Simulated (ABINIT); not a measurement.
# Beyond one shot: H6PbCNCl3 (Pm), part 3 of 3

Wanted: G0W0 and self-consistent gaps of H6PbCNCl3 (Pm), with the cost of the cycles.

ABINIT 10.8.3; PBEsol and many-body steps on it, plane waves. Known limits of the many-body steps: not at the basis limit; no spin-orbit coupling; coarse k mesh.

So far. Step 11 (evGW, cycle 1): Against G0W0 in ABINIT (2×2×2 mesh, 167 bands, screening to 103.4 eV, Godby-Needs plasmon pole), the gap moves by +0.649 eV. Step 14 (evGW, cycle 2): Against the cycle before, the gap moves by +0.048 eV.

**15. Screening, 2×2×2 mesh, 167 bands, screening to 103.4 eV**

This step: RPA screening on PBEsol, plane waves, norm-conserving pseudopotentials.

run.abi

```
acell 3*1.0 Angstrom
rprim 
  5.752832000000 0.000000000000 0.000000000000
  0.000000000000 5.764671000000 0.000000000000
  -0.002604000000 0.000000000000 5.855201000000
ntypat 5
znucl 1 82 6 7 17
natom 12
typat 1 1 1 1 1 1 2 3 4 5 5 5
xred 
  0.879476000000 0.500000000000 0.790423000000
  0.813252000000 0.344072000000 0.047387000000
  0.813252000000 0.655928000000 0.047387000000
  0.229661000000 0.354316000000 0.978538000000
  0.229661000000 0.645684000000 0.978538000000
  0.170957000000 0.500000000000 0.216412000000
  0.473988000000 0.000000000000 0.483874000000
  0.894268000000 0.500000000000 0.976848000000
  0.144932000000 0.500000000000 0.040731000000
  0.427891000000 0.000000000000 0.975558000000
  0.429192000000 0.500000000000 0.520036000000
  0.971826000000 0.000000000000 0.439660000000
pp_dirpath "pseudos"
pseudos "H.upf, Pb.upf, C.upf, N.upf, Cl.upf"
ecut 37
ngkpt 2 2 2
nshiftk 1
shiftk 0 0 0
kptopt 1
chksymbreak 0
istwfk *1
occopt 1
irdwfk 1
optdriver 3
nband 167
ecuteps 3.8
inclvkb 2
awtr 1
symchi 1
gwcalctyp 10
mbpt_sciss 2.582 eV
nqptdm 1
qptdm 
  0 0 0
indata_prefix "in"
outdata_prefix "out"
tmpdata_prefix "tmp"
```

Command:

```bash
$ OMP_NUM_THREADS=1 mpirun -n 8 abinit run.abi > log
```

Numbers of over 12 decimals in the logs are rounded to 6 here.

What it wrote:

```text
.Version 10.8.3 of ABINIT. v10.8.2 released Aug 2026.

 Symmetries : space group Pm (#  6); Bravais mP (primitive monocl.)
[... echo of the input left out ...]
== DATASET  1 ==================================================================
-   mpi_nproc: 8, omp_nthreads: 1 (-1 if OMP is not activated)

--- !DatasetInfo
iteration_state: {dtset: 1, }
dimensions: {natom: 12, nkpt: 8, mband: 167, nsppol: 1, nspinor: 1, nspden: 1, mpw: 14134, }
cutoff_energies: {ecut:  37.0, pawecutdg:  -1.0, }
[...]
[... chi0 elements left out ...]
 For q-point:  0.000010 0.000020 0.000030
  dielectric constant =   3.5712
  dielectric constant without local fields =   3.9986

  Average fulfillment of the sum rule on Im[epsilon] for q-point    1 :     67.46  [%]
[... wings left out ...]
== END DATASET(S) ==============================================================
================================================================================

 -outvars: echo values of variables after computation  --------
           etotal      0.0000000000E+00
            nband         167
             nkpt           8
          spgroup           6
 [... the other variables as echoed above ...]

 Calculation completed.
```

Run time: 66 s. Hardware: 8 MPI ranks of AMD EPYC 7B13 (Zen 3), shared host; peak memory 5.5 GiB; 8.8 min of CPU time.

This step gave:

```
ε∞ with local fields, on this mesh, along the program's q direction : 3.571
the same without local fields                                       : 3.999
plasma frequency                                                    : 20.29 eV
plane waves in the screening matrix                                 : 461
```

This screening uses the functional's bands under a rigid shift, the mean opening of the cycle before.

**16. Screening, 2×2×2 mesh, 167 bands, screening to 103.4 eV**

This step: RPA screening on PBEsol from quasiparticle energies, plane waves, norm-conserving pseudopotentials.

Changes to run.abi since step 15:

```diff
@@ -39,7 +39,13 @@
 symchi 1
+irdqps 1
 gwcalctyp 10
-mbpt_sciss 2.582 eV
-nqptdm 1
+nqptdm 7
 qptdm 
-  0 0 0
+  0.5000000000 0.0000000000 0.0000000000
+  0.0000000000 0.5000000000 0.0000000000
+  0.5000000000 0.5000000000 0.0000000000
+  0.0000000000 0.0000000000 0.5000000000
+  0.5000000000 0.0000000000 0.5000000000
+  0.0000000000 0.5000000000 0.5000000000
+  0.5000000000 0.5000000000 0.5000000000
 indata_prefix "in"
```

mrgscr.stdin

```
2
merged
q0_SCR
out_SCR
1
```

Command:

```bash
$ OMP_NUM_THREADS=1 mpirun -n 8 abinit run.abi > log; mrgscr < mrgscr.stdin
```

What it wrote:

```text
.Version 10.8.3 of ABINIT. v10.8.2 released Aug 2026.

 Symmetries : space group Pm (#  6); Bravais mP (primitive monocl.)
[... echo of the input left out ...]
== DATASET  1 ==================================================================
-   mpi_nproc: 8, omp_nthreads: 1 (-1 if OMP is not activated)

--- !DatasetInfo
iteration_state: {dtset: 1, }
dimensions: {natom: 12, nkpt: 8, mband: 167, nsppol: 1, nspinor: 1, nspden: 1, mpw: 14134, }
cutoff_energies: {ecut:  37.0, pawecutdg:  -1.0, }
[...]
q-point number  1        q = ( 0.500000, 0.000000, 0.000000) [r.l.u.]
--------------------------------------------------------------------------------
[... chi0 elements left out ...]
  Average fulfillment of the sum rule on Im[epsilon] for q-point    2 :     72.79  [%]

--------------------------------------------------------------------------------
  q-point number  2        q = ( 0.000000, 0.500000, 0.000000) [r.l.u.]
--------------------------------------------------------------------------------
[... chi0 elements left out ...]
  Average fulfillment of the sum rule on Im[epsilon] for q-point    3 :     72.94  [%]

 [... 5 further q-points ...]
```

Wall time 69 s (8 MPI ranks); peak memory 4.2 GiB.

Numbers from this step:

- plasma frequency: 20.29 eV
- plane waves in the screening matrix: 461

This screening reads the quasiparticle levels of the cycle before.

**17. evGW, cycle 3**

This step: evGW on PBEsol, plane waves, norm-conserving pseudopotentials.

Changes to run.abi since step 16:

```diff
@@ -33,12 +33,10 @@
 irdwfk 1
-optdriver 3
+optdriver 4
 nband 167
-ecuteps 3.8
-inclvkb 2
-awtr 1
-symchi 1
-irdqps 1
 gwcalctyp 10
-nqptdm 7
-qptdm 
+ecutsigx 37
+symsigma 1
+nkptgw 8
+kptgw 
+  0.0000000000 0.0000000000 0.0000000000
   0.5000000000 0.0000000000 0.0000000000
@@ -50,2 +48,15 @@
   0.5000000000 0.5000000000 0.5000000000
+bdgw 
+  15 36
+  15 36
+  15 36
+  15 36
+  15 36
+  15 36
+  15 36
+  15 36
+ecuteps 3.8
+irdscr 1
+ppmodel 1
+irdqps 1
 indata_prefix "in"
```

Command:

```bash
$ OMP_NUM_THREADS=1 mpirun -n 8 abinit run.abi > log
```

What it wrote:

```text
.Version 10.8.3 of ABINIT. v10.8.2 released Aug 2026.

 Symmetries : space group Pm (#  6); Bravais mP (primitive monocl.)
[... echo of the input left out ...]
== DATASET  1 ==================================================================
-   mpi_nproc: 8, omp_nthreads: 1 (-1 if OMP is not activated)

--- !DatasetInfo
iteration_state: {dtset: 1, }
dimensions: {natom: 12, nkpt: 8, mband: 167, nsppol: 1, nspinor: 1, nspden: 1, mpw: 14134, }
cutoff_energies: {ecut:  37.0, pawecutdg:  -1.0, }
[...]
.  kptgw no:  6; Maximum DeltaE = (  -0.003   0.000) for band index:  7
.  kptgw no:  7; Maximum DeltaE = (  -0.004  -0.000) for band index:  3
.  kptgw no:  8; Maximum DeltaE = (   0.002  -0.000) for band index: 12

== END DATASET(S) ==============================================================
================================================================================

 -outvars: echo values of variables after computation  --------
           etotal      0.0000000000E+00
            nband         167
             nkpt           8
          spgroup           6
 [... the other variables as echoed above ...]

 Calculation completed.
```

The job ended after 5.4 min (8 MPI ranks; peak memory 8.2 GiB; 43 min of CPU time).

This step gave:

```
quasiparticle gap on the mesh                         : 4.778 eV
gap of the density functional on the mesh             : 2.463 eV
k of the valence top                                  : 0.5, 0.5, 0.5
k of the conduction bottom                            : 0.5, 0.5, 0.5
least direct quasiparticle gap on the computed points : 4.778 eV
```

Against the cycle before, the gap moves by +0.005 eV.

**18. The runs together**

Times are wall times on 8 MPI ranks of AMD EPYC 7B13 (Zen 3), shared host, good to a factor of about two. A run's time includes the screening step that it read.

```csv
run,mesh,bands,screening cutoff (eV),DFT gap (eV),gap on the mesh (eV),direct (eV),ε∞ used,time
G0W0,2×2×2,167,103.4,2.463,4.076,4.076,4.88,1.9 min
"evGW0, cycle 1",2×2×2,167,103.4,2.463,4.445,4.445,4.88,7 min
"evGW0, cycle 2",2×2×2,167,103.4,2.463,4.288,4.288,4.88,6.9 min
"evGW0, cycle 3",2×2×2,167,103.4,2.463,4.299,4.299,4.88,7 min
"evGW0, cycle 4",2×2×2,167,103.4,2.463,4.298,4.298,4.88,6.9 min
"evGW, cycle 1",2×2×2,167,103.4,2.463,4.725,4.725,3.75,7.7 min
"evGW, cycle 2",2×2×2,167,103.4,2.463,4.773,4.773,3.59,8 min
"evGW, cycle 3",2×2×2,167,103.4,2.463,4.778,4.778,3.57,7.7 min
```

**19. Results**

```json
{
  "G0W0": "4.076 eV",
  "evGW0, cycle 1": "4.445 eV",
  "evGW0, cycle 2": "4.288 eV",
  "evGW0, cycle 3": "4.299 eV",
  "evGW0, cycle 4": "4.298 eV",
  "evGW, cycle 1": "4.725 eV",
  "evGW, cycle 2": "4.773 eV",
  "evGW, cycle 3": "4.778 eV",
  "known limits": "not at the basis limit; no spin-orbit coupling; coarse k mesh"
}
```

**Reading.** Only the bands that the input lists are updated; the others, empty or deep, keep the functional's energies or take a rigid shift. The evGW loop starts from the last levels of evGW0, so its cycles and time come on top of those. evGW0 ends at 4.30 eV, +0.22 eV from G0W0, after 4 cycles that took 22 min beside the first screening; the last moved the gap by 0.001 eV. evGW ends at 4.78 eV, +0.70 eV from G0W0, after 3 cycles that took 23 min beside the first screening; the last moved the gap by 0.005 eV. The first cycle of evGW0 takes the full correction, without the factor Z, so it overshoots the one-shot value. Bands and cutoff are finite, so the gap is not at the basis limit. The miss can reach some tenths of an eV and take either sign; the mesh is an error of its own. The 2×2×2 mesh is coarse for this cell, which bears on the long-range parts of exchange and screening. Where an edge is built on 6p states of lead, bismuth or thallium, scalar-relativistic gaps usually stand too wide, by a few tenths to over one eV. In the updated screening the q = 0 part is built from Kohn-Sham bands under a rigid shift, the other q from the quasiparticle levels. The many-body steps are scalar-relativistic: spin-orbit coupling is not in them.

[Paths, hosts, dates, memory and timing lines, banners, echoed tables and standing remarks are left out of the program output.]

[Logs are printed without paths, hosts, clocks, repeated set-up lines and the standing remarks that a program may print on its own settings, such as how far it seeks lower states.]

[Runs of the session that timed out or met a known fault of the program may be left out.]

[Hosts, paths, dates, database ids (printed as entryN), source tags and the programs' standing remarks are cut or masked in the printed files.]

[G0W0 gaps are taken among the corrected bands and points alone; a level outside them can change the order at an edge.]

[Where the unnamed code stands beside ABINIT at settings called matched, ABINIT's density can come from a denser mesh and the files from another edition; pairs whose starting gaps differed by over 0.03 eV were left out, so agreement reads better than it is.]
